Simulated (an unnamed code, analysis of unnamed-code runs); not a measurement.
# Migration in TiAl2O5 (Cmcm): V_O hop (2.9 Å), charge +2, part 2 of 3

How high is the barrier when O changes place in TiAl2O5 (Cmcm)? The case: V_O hop (2.9 Å), charge +2, in a cell of 64 host atoms with 1 O taken out.

unnamed code; plane-wave PAW DFT, PBEsol; nudged elastic band between two relaxed defect structures at fixed charge in a uniform background.

So far: The structure; Relaxation of the start point, charge +2.

### Step 3. Relaxation of the end point, charge +2

Level of this step: plane-wave PAW DFT, PBEsol; relaxation of all atoms of a defect supercell at fixed charge in a uniform background (unnamed code).

The end point is relaxed in the same cell and settings, so that the two energies compare.

Input file qp2.end/input.yaml:

```yaml
crystal:
  lattice:
    - [7.20768884, 0.0, 0.0]
    - [0.0, 9.36046466, 0.0]
    - [0.0, 0.0, 9.64149422]
  atoms:
    - { symbol: Ti, position: [0.0, 0.68488545, 0.25] }
    - { symbol: Ti, position: [0.25, 0.18488545, 0.25] }
[... 1 atom line left out ...]
    - { symbol: Ti, position: [0.25, 0.81511455, 0.75] }
[... 11 atom lines left out ...]
    - { symbol: O, position: [0.25, 0.68764941, 0.93325666] }
[... 1 atom line left out ...]
    - { symbol: O, position: [0.25, 0.68764941, 0.56674334] }
[... 16 atom lines left out ...]
    - { symbol: Ti, position: [0.5, 0.31511455, 0.75] }
    - { symbol: Ti, position: [0.75, 0.81511455, 0.75] }
    - { symbol: Al, position: [0.5, 0.6407625, 0.94385021] }
[... 3 atom lines left out ...]
    - { symbol: Al, position: [0.5, 0.6407625, 0.55614979] }
[... 6 atom lines left out ...]
    - { symbol: O, position: [0.75, 0.68764941, 0.93325666] }
[... 1 atom line left out ...]
    - { symbol: O, position: [0.75, 0.68764941, 0.56674334] }
[... 2 atom lines left out ...]
    - { symbol: O, position: [0.5, 0.5446787, 0.11760341] }
[... 1 atom line left out ...]
    - { symbol: O, position: [0.5, 0.734773, 0.75] }
[... 6 atom lines left out ...]
    - { symbol: O, position: [0.5, 0.4553213, 0.61760341] }
    - { symbol: O, position: [0.75, 0.9553213, 0.61760341] }
total_charge: 2
basis:
  ecutwfc: 420
  xc_grid: 2
hamiltonian:
  xc: pbesol
kpoints:
  mp_grid: { grid: [1, 1, 1] }
scf:
  occupations: { method: fixed }
  max_iter: 100
output:
  forces: true
relax:
  f_tol: 0.02
  max_steps: 70
  random_displacement: { amplitude: 0.03, seed: 6664 }
```

The run is started by

```sh
$ dft run input.yaml --threads 4 --pin off --max-ram 7536MiB --backend cpu --events-out ev --progress --plain --runs-dir out
```

Numbers of over 12 decimals in the logs are rounded to 6 here.

Output:

```text
[...]
Crystal: 63 atoms, lattice volume = 650.486 Å³
Basis set: ecut = 420 eV, 12695 PW (Γ), exchange–correlation on 100×128×144 points (8 copies of the dense FFT grid, shifted against one another)
Bands: 251, of which v1, the nominal top of the filled ones, is band 188 counted from 1 (187 counted from 0)
Symmetry: 1 space group operations
k-points: 1
[...]
SCF iter   1: F=—  HF=-50165.970332 eV  |F-HF|=—  |Δ(HF+E_count)|=         —  Δρ=1.87e-2  dr2=6.58e0  ethr=1.77e-3  ⟨swp⟩=5.0  Hψ=772  notcnv=0  defer=61
[...]
SCF iter  10: F=-50164.334239 eV  HF=-50164.334236 eV  |F-HF|=2.73e-6  |Δ(HF+E_count)|=   1.02e-5  Δρ=2.46e-5  dr2=4.98e-6  ethr=2.66e-9  ⟨swp⟩=2.0  Hψ=754  notcnv=0
SCF 1 converged in 10 iterations: F = -50164.334239 eV  dr2 = 4.98e-6
[...]
--- Relaxed structure (6 steps of the walk, 5 accepted, 0 SCFs on fresh bases) ---
  F+E_penalty+E_count = -50168.08502918 eV   max|allowed force component| = 1.227e-2 eV/Å
  atoms:
    - { symbol: Ti, position: [0.000519, 0.683829, 0.250172] }
    - { symbol: Ti, position: [0.245885, 0.183777, 0.252377] }
    [... 1 atom left out ...]
    - { symbol: Ti, position: [0.248992, 0.816260, 0.749952] }
    [... 11 atoms left out ...]
    - { symbol: O, position: [0.250422, 0.690108, 0.932112] }
    [... 18 atoms left out ...]
    - { symbol: Ti, position: [0.500520, 0.289246, 0.730595] }
    - { symbol: Ti, position: [0.752139, 0.816254, 0.749997] }
    - { symbol: Al, position: [0.500541, 0.669237, 0.947832] }
    [... 3 atoms left out ...]
    - { symbol: Al, position: [0.500564, 0.637650, 0.557071] }
    [... 6 atoms left out ...]
    - { symbol: O, position: [0.750673, 0.690171, 0.932136] }
    [... 4 atoms left out ...]
    - { symbol: O, position: [0.500579, 0.543240, 0.091978] }
    [... 1 atom left out ...]
    - { symbol: O, position: [0.500559, 0.737634, 0.755794] }
    [... 6 atoms left out ...]
    - { symbol: O, position: [0.500577, 0.452855, 0.634461] }
    [... 1 atom left out ...]
[key lines of the parts left out:]
SCF converged after 7 iterations
Free energy (F): -50168.085029 eV
Fermi energy:    6.660102 eV
```

The job ended after 19 s (4 threads of Arm Neoverse V2, shared host; peak memory 0.77 GiB; 73 s of CPU time).

Step by step:

```
step  energy less that of the first step (eV)  largest force component (eV/Å)
   1                                   0.0000                          4.3840
   2                                  -2.6237                          2.5661
   3                                  -3.6667                          0.4739
   4                                  -3.6361                          0.5963
   5                                  -3.7489                          0.0658
   6                                  -3.7508                          0.0123
```

Relaxation step 4 was tried and not accepted.

The atoms that moved most (Å, from the sites as typed, ahead of the random displacement, the mean shift of all atoms taken out):

```
atom     dx      dy      dz  length
Ti35  0.000  -0.242  -0.188   0.307
 O47  0.000   0.276  -0.051   0.281
Al37  0.000   0.267   0.037   0.269
Al39  0.000  -0.056   0.245   0.251
 O53  0.000  -0.013  -0.248   0.249
 O62  0.000  -0.023   0.161   0.163
 O49  0.000  -0.092   0.018   0.094
Al42  0.057  -0.055  -0.048   0.092
```

Neighbours of O55 at the end:

```
atom  distance (Å)
 Ti4         1.958
Ti36         1.958
Al37         1.959
Al41         2.132
 O48         2.518
 O16         2.518
 O18         2.586
 O50         2.586
```

This step gave:

| Item | Value |
| --- | --- |
| free energy | -50168.0850 eV |
| largest move from the ideal geometry of this structure, a common shift of the far atoms taken out | 0.3049 Å |

The relaxation gained 3.751 eV and ended with a largest force component of 0.012 eV/Å. The end lies 1.848 eV below the start.

[end of part 2 of 3]

[Logs are printed without paths, hosts, clocks, repeated set-up lines and the standing remarks that a program may print on its own settings, such as how far it seeks lower states.]

[Hosts, paths, dates, database ids (printed as entryN), source tags and the programs' standing remarks are cut or masked in the printed files.]
